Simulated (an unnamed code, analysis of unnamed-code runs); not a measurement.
## Migration in RbTe (Pbam): V_Rb hop (3.5 Å), charge −1

Wanted: path and barrier of a jump of Rb in RbTe (Pbam) at charge −1. The case: V_Rb hop (3.5 Å), in a cell of 48 host atoms with 1 Rb taken out.

Program: the unnamed code. Level of theory: plane-wave PAW DFT, PBEsol; nudged elastic band between two relaxed defect structures at fixed charge in a uniform background. Results are calculated unless marked as measured.

This is a report of a sequence of runs, with most program output left out.

**1. Starting point**

The cell holds 47 atoms: 23 Rb and 24 Te. Its edges and angles: a = 12.317 Å, b = 12.317 Å, c = 14.553 Å, α = 90.0°, β = 90.0°, γ = 55.3°. It derives from RbTe (space group Pbam). Nearest the centre at fractional (0.751, 0.250, 0.500): Rb18 at 1.76 Å, Te43 at 3.37 Å, Te27 at 3.37 Å, Te41 at 3.37 Å, Te25 at 3.37 Å, Rb22 at 4.41 Å, Rb20 at 4.42 Å, Te40 at 4.56 Å. The cell carries charge −1.

The cell's shortest repeat is 11.4 Å.

**2. Relaxation of the start point, charge −1**

A barrier is counted from a minimum, so both ends are relaxed first. Small random displacements break the symmetry of the ideal sites, so that the defect can distort if it gains by it. The charge of −1 is set by the electron count, and a uniform background keeps the cell neutral.

File qm1.start/input.yaml:

```yaml
crystal:
  lattice:
    - [5.72037898, 10.90757614, 0.0]
    - [-5.72037898, 10.90757614, 0.0]
    - [0.0, 0.0, 14.55346602]
  atoms:
    - { symbol: Rb, position: [0.26998526, 0.59651759, 0.16666667] }
    - { symbol: Rb, position: [0.76998526, 0.09651759, 0.16666667] }
    - { symbol: Rb, position: [0.23001474, 0.90348241, 0.16666667] }
    - { symbol: Rb, position: [0.73001474, 0.40348241, 0.16666667] }
    - { symbol: Rb, position: [0.40348241, 0.23001474, 0.16666667] }
    - { symbol: Rb, position: [0.90348241, 0.73001474, 0.16666667] }
    - { symbol: Rb, position: [0.09651759, 0.26998526, 0.16666667] }
    - { symbol: Rb, position: [0.59651759, 0.76998526, 0.16666667] }
[... 35 atom lines left out ...]
    - { symbol: Te, position: [0.12506487, 0.48079282, 0.66666667] }
    - { symbol: Te, position: [0.62506487, 0.98079282, 0.66666667] }
    - { symbol: Te, position: [0.37493513, 0.01920719, 0.66666667] }
    - { symbol: Te, position: [0.87493513, 0.51920718, 0.66666667] }
total_charge: -1
basis:
  ecutwfc: 420
  xc_grid: 2
hamiltonian:
  xc: pbesol
kpoints:
  mp_grid: { grid: [1, 1, 1] }
scf:
  occupations: { method: fixed }
  max_iter: 150
output:
  forces: true
relax:
  f_tol: 0.02
  max_steps: 70
  random_displacement: { amplitude: 0.03, seed: 1511 }
```

Started as:

```
> dft run input.yaml --threads 4 --pin off --max-ram 7536MiB --backend cpu --events-out ev --progress --plain --runs-dir out
```

Wall time 30 s (4 threads of Intel Xeon Platinum 8559C (Emerald Rapids), shared host); peak memory 2.1 GiB; 1.9 min of CPU time.

Step by step:

```tsv
step	energy less that of the first step (eV)	largest force component (eV/Å)
1	0.0000	0.4188
2	-0.3003	0.2331
3	-0.3896	0.0815
4	-0.4115	0.0297
5	-0.4170	0.0100
```

The atoms that moved most (Å, from the sites as typed, ahead of the random displacement, the mean shift of all atoms taken out):

```tsv
atom	dx	dy	dz	length
Rb18	-0.343	0.434	0.000	0.553
Rb23	0.281	-0.264	0.000	0.386
Rb22	-0.253	-0.169	-0.001	0.304
Te31	-0.001	0.166	-0.049	0.173
Te47	0.000	0.164	0.049	0.171
Te26	-0.117	-0.108	-0.059	0.169
Te42	-0.115	-0.107	0.059	0.168
Te13	0.042	-0.131	0.000	0.138
```

Neighbours of Rb18 at the end:

```tsv
atom	distance (Å)
Te27	3.572
Te43	3.572
Te41	3.707
Te25	3.708
Te40	3.942
Te24	3.942
Rb20	3.948
Te29	4.112
Te45	4.112
```

Numbers from this step:

```yaml
free_energy: -239656.6110 eV
r_m_s_move_of_the_farther_half_of_the_atoms: 0.06957 Å
largest_move_from_the_ideal_geometry_of_this_structure_a_common_shift_of_the_far_atoms_taken_out: 0.5491 Å
```

The relaxation gained 0.417 eV and ended with a largest force component of 0.010 eV/Å.

**3. Relaxation of the end point, charge −1**

The end point is relaxed in the same cell and settings, so that the two energies compare. Atoms more than 3.2 Å from the middle of the hop start where the first relaxation left them, the nearer ones on or close to their ideal places, with small random displacements.

File qm1.end/input.yaml:

```yaml
crystal:
  lattice:
    - [5.72037898, 10.90757614, 0.0]
    - [-5.72037898, 10.90757614, 0.0]
    - [0.0, 0.0, 14.55346602]
  atoms:
    - { symbol: Rb, position: [0.26774096, 0.59707712, 0.16107734] }
    - { symbol: Rb, position: [0.76695911, 0.09724545, 0.16883529] }
[... 15 atom lines left out ...]
    - { symbol: Rb, position: [0.731266, 0.402772, 0.5] }
    - { symbol: Rb, position: [0.22654181, 0.9072085, 0.49994404] }
    - { symbol: Rb, position: [0.39835137, 0.22803401, 0.50002572] }
[... 1 atom line left out ...]
    - { symbol: Rb, position: [0.06431983, 0.28598864, 0.49992824] }
[... 1 atom line left out ...]
    - { symbol: Te, position: [0.02127486, 0.87216356, 0.33177726] }
    - { symbol: Te, position: [0.50927627, 0.38060527, 0.32951015] }
    - { symbol: Te, position: [0.46332153, 0.63198958, 0.32928369] }
    - { symbol: Te, position: [0.97883531, 0.12208833, 0.32868376] }
[... 12 atom lines left out ...]
    - { symbol: Te, position: [0.0213525, 0.87217363, 0.66819644] }
    - { symbol: Te, position: [0.50941855, 0.38050874, 0.6705176] }
    - { symbol: Te, position: [0.46349662, 0.63188613, 0.67071091] }
    - { symbol: Te, position: [0.97895759, 0.12207558, 0.67128544] }
[... 3 atom lines left out ...]
    - { symbol: Te, position: [0.88006092, 0.52841233, 0.67000621] }
total_charge: -1
basis:
  ecutwfc: 420
  xc_grid: 2
hamiltonian:
  xc: pbesol
kpoints:
  mp_grid: { grid: [1, 1, 1] }
scf:
  occupations: { method: fixed }
  max_iter: 150
output:
  forces: true
relax:
  f_tol: 0.02
  max_steps: 70
  random_displacement: { amplitude: 0.01, seed: 1511 }
```

Run time: 27 s. Hardware: 4 threads; peak memory 2.1 GiB; 1.7 min of CPU time.

The steps of the relaxation:

```tsv
step	energy less that of the first step (eV)	largest force component (eV/Å)
1	0.0000	0.6463
2	-0.2943	0.3456
3	-0.4111	0.1276
4	-0.4466	0.0182
5	-0.4466	0.0181
```

The atoms that moved most (Å, from the sites as typed, ahead of the random displacement):

```tsv
atom	dx	dy	dz	length
Rb18	0.313	-0.466	0.000	0.561
Rb20	0.256	0.242	0.000	0.352
Rb22	0.257	0.241	0.001	0.352
Rb21	-0.196	0.182	0.000	0.267
Rb23	-0.186	0.175	0.000	0.256
Te45	-0.034	-0.114	0.079	0.143
Te29	-0.033	-0.113	-0.079	0.142
Te31	-0.030	-0.100	0.081	0.132
```

Neighbours of Rb18 at the end:

```tsv
atom	distance (Å)
Te41	3.581
Te25	3.581
Te27	3.710
Te43	3.711
Te42	3.942
Te26	3.944
Rb22	3.967
Te47	4.131
Te31	4.132
```

Numbers from this step:

* free energy: -239656.6086 eV
* r.m.s. move of the farther half of the atoms: 0.06463 Å
* largest move from the ideal geometry of this structure, a common shift of the far atoms taken out: 0.5501 Å

The relaxation gained 0.447 eV and ended with a largest force component of 0.018 eV/Å. The end lies 0.002 eV above the start.

**4. Nudged elastic band, charge −1**

3 movable images are laid between the ends on a pair-potential path, which keeps atoms from colliding in the first guess. Each image feels the true force across the path and a spring force along it. The highest image is set to climb to the top of the path.

This step: plane-wave PAW DFT, PBEsol; nudged elastic band between two relaxed defect structures at fixed charge in a uniform background.

File qm1.neb/input.yaml:

```yaml
crystal:
  lattice:
    - [5.72037898, 10.90757614, 0.0]
    - [-5.72037898, 10.90757614, 0.0]
    - [0.0, 0.0, 14.55346602]
  atoms:
    - { symbol: Rb, position: [0.27001716, 0.59531351, 0.1607981] }
    - { symbol: Rb, position: [0.76923531, 0.09548183, 0.16855605] }
    - { symbol: Rb, position: [0.23143526, 0.90243409, 0.16534903] }
    - { symbol: Rb, position: [0.73000436, 0.40466157, 0.17544491] }
    - { symbol: Rb, position: [0.40672167, 0.22610024, 0.16687255] }
    - { symbol: Rb, position: [0.90644173, 0.72898351, 0.1643241] }
    - { symbol: Rb, position: [0.0974856, 0.26830332, 0.16913636] }
    - { symbol: Rb, position: [0.59745481, 0.76801458, 0.16963539] }
    - { symbol: Te, position: [0.0214839, 0.88010872, -0.00029064] }
    - { symbol: Te, position: [0.53126813, 0.3697592, -0.00026938] }
    - { symbol: Te, position: [0.48562882, 0.62147699, -0.00026049] }
    - { symbol: Te, position: [0.9742269, 0.13272202, -0.00027591] }
    - { symbol: Te, position: [0.12270947, 0.47099784, -0.00027249] }
    - { symbol: Te, position: [0.62997236, 0.97240894, -0.00028411] }
    - { symbol: Te, position: [0.3777675, 0.01944311, -0.00027231] }
    - { symbol: Te, position: [0.87017967, 0.51780401, -0.00025904] }
    - { symbol: Rb, position: [0.27230785, 0.595529, 0.49978958] }
    - { symbol: Rb, position: [0.75981749, 0.14630376, 0.49973458] }
    - { symbol: Rb, position: [0.22881801, 0.90544488, 0.4996648] }
    - { symbol: Rb, position: [0.40062756, 0.22627039, 0.49974648] }
    - { symbol: Rb, position: [0.89917592, 0.74130852, 0.49972769] }
    - { symbol: Rb, position: [0.06659603, 0.28422503, 0.499649] }
    - { symbol: Rb, position: [0.6089286, 0.73320557, 0.49968629] }
    - { symbol: Te, position: [0.02355106, 0.87039995, 0.33149802] }
    - { symbol: Te, position: [0.51155247, 0.37884166, 0.32923092] }
    - { symbol: Te, position: [0.46559773, 0.63022597, 0.32900445] }
    - { symbol: Te, position: [0.98111151, 0.12032472, 0.32840452] }
    - { symbol: Te, position: [0.13545147, 0.47829096, 0.33106201] }
    - { symbol: Te, position: [0.62590108, 0.97444113, 0.33514092] }
    - { symbol: Te, position: [0.37436729, 0.01926773, 0.33412907] }
    - { symbol: Te, position: [0.88240374, 0.52677067, 0.32967428] }
    - { symbol: Rb, position: [0.27005889, 0.59526651, 0.83862695] }
    - { symbol: Rb, position: [0.7692571, 0.09546529, 0.83082807] }
    - { symbol: Rb, position: [0.23149028, 0.90239186, 0.83411173] }
    - { symbol: Rb, position: [0.730063, 0.40459705, 0.82411998] }
    - { symbol: Rb, position: [0.4067334, 0.22608706, 0.83254755] }
    - { symbol: Rb, position: [0.90642602, 0.72898656, 0.83505776] }
    - { symbol: Rb, position: [0.0975041, 0.26827619, 0.83034106] }
    - { symbol: Rb, position: [0.5974725, 0.76796835, 0.82985225] }
    - { symbol: Te, position: [0.0236287, 0.87041001, 0.6679172] }
    - { symbol: Te, position: [0.51169474, 0.37874513, 0.67023836] }
    - { symbol: Te, position: [0.46577281, 0.63012252, 0.67043167] }
    - { symbol: Te, position: [0.98123379, 0.12031197, 0.67100621] }
    - { symbol: Te, position: [0.13535517, 0.47821317, 0.6683628] }
    - { symbol: Te, position: [0.6259139, 0.97436771, 0.66430799] }
    - { symbol: Te, position: [0.37437879, 0.01919104, 0.66531184] }
    - { symbol: Te, position: [0.88233712, 0.52664872, 0.66972697] }
total_charge: -1
basis:
  ecutwfc: 420
  xc_grid: 2
hamiltonian:
  xc: pbesol
kpoints:
  mp_grid: { grid: [1, 1, 1] }
scf:
  occupations: { method: fixed }
  max_iter: 150
output:
  forces: true
neb:
  images: 3
  f_tol: 0.05
  climbing: true
  initial_path: idpp
  max_iterations: 45
  order_check: true
  optimiser: lbfgs
  final_atoms:
    - { symbol: Rb, position: [0.27269308, 0.59427733, 0.1640671] }
    - { symbol: Rb, position: [0.77430387, 0.09207388, 0.17508145] }
[... 15 atom lines left out ...]
    - { symbol: Rb, position: [0.74351615, 0.35025098, 0.49981616] }
    - { symbol: Rb, position: [0.23149007, 0.90103393, 0.49975092] }
    - { symbol: Rb, position: [0.43810608, 0.21292129, 0.49980851] }
[... 1 atom line left out ...]
    - { symbol: Rb, position: [0.10409119, 0.27076254, 0.49979602] }
[... 1 atom line left out ...]
    - { symbol: Te, position: [0.03769769, 0.8659023, 0.32905704] }
    - { symbol: Te, position: [0.52149783, 0.37651444, 0.32805787] }
    - { symbol: Te, position: [0.47979048, 0.62613035, 0.33141748] }
    - { symbol: Te, position: [0.99267117, 0.1170832, 0.32977984] }
[... 12 atom lines left out ...]
    - { symbol: Te, position: [0.03787901, 0.86584148, 0.67052594] }
    - { symbol: Te, position: [0.52153231, 0.37647825, 0.6715766] }
    - { symbol: Te, position: [0.47995882, 0.62603208, 0.66821431] }
    - { symbol: Te, position: [0.99276063, 0.11705195, 0.66981761] }
[... 3 atom lines left out ...]
    - { symbol: Te, position: [0.87910121, 0.52268842, 0.66432493] }
```

It took 5.9 min on 4 threads; peak memory 4.4 GiB; 20 min of CPU time.

Images along the path:

```tsv
image	path (Å)	energy (eV)	Rb18: x, y, z (Å)
0	0.000	0.0000	3.510, 9.884, 7.273
1	0.639	0.0562	3.213, 10.383, 7.265
2	1.278	0.1113	2.876, 10.904, 7.265
3	1.922	0.0572	2.538, 11.428, 7.265
4	2.566	0.0023	2.250, 11.930, 7.274
```

Numbers from this step:

```yaml
free_energy: -239656.4997 eV
barrier_forward: 0.1113 eV
barrier_backward: 0.1090 eV
end_less_start: 0.002333 eV
hop_length: 2.403 Å
```

Track of the atom that was set to move:

```tsv
image	x (Å)	y (Å)	z (Å)	nearest neighbour	distance (Å)
0	3.51	9.884	7.273	Te	3.572
1	3.213	10.38	7.265	Te	3.516
2	2.876	10.9	7.265	Te	3.521
3	2.538	11.43	7.265	Te	3.518
4	2.25	11.93	7.274	Te	3.581
```

The band met its tolerance of 0.05 eV/Å after 9 iterations, with image 2 on top (the start counts as 0). Rb18, which moves farthest between the ends, has 6 Te at 3.57 to 3.94 Å and 1 Rb at 3.95 Å nearest at the start and 4 Te at 3.52 Å at the top.

**5. Outcome**

```json
{
  "barrier forward": "0.11 eV",
  "barrier backward": "0.11 eV",
  "end less start": "0.00 eV",
  "hop length": "2.40 Å",
  "band iterations, as the log counts them": "9"
}
```

The top of the band lies 0.11 eV above the start and 0.11 eV above the end, which are alike in energy and neighbours. With an assumed prefactor of 1e13 per second it gives one hop a second along this one path at about 40 K; whether such hops link up through the crystal wasn't checked. No image-charge correction is applied; it largely cancels along a path if the charge stays localised alike. Keep in mind: sampling at the zone centre alone can move energies of charged and open-shell states by tenths of an eV or more in cells of this size; spin–orbit coupling, which can matter with heavy atoms, is left out.

[Logs are printed without paths, hosts, clocks, repeated set-up lines and the standing remarks that a program may print on its own settings, such as how far it seeks lower states.]

[Hosts, paths, dates, database ids (printed as entryN), source tags and the programs' standing remarks are cut or masked in the printed files.]
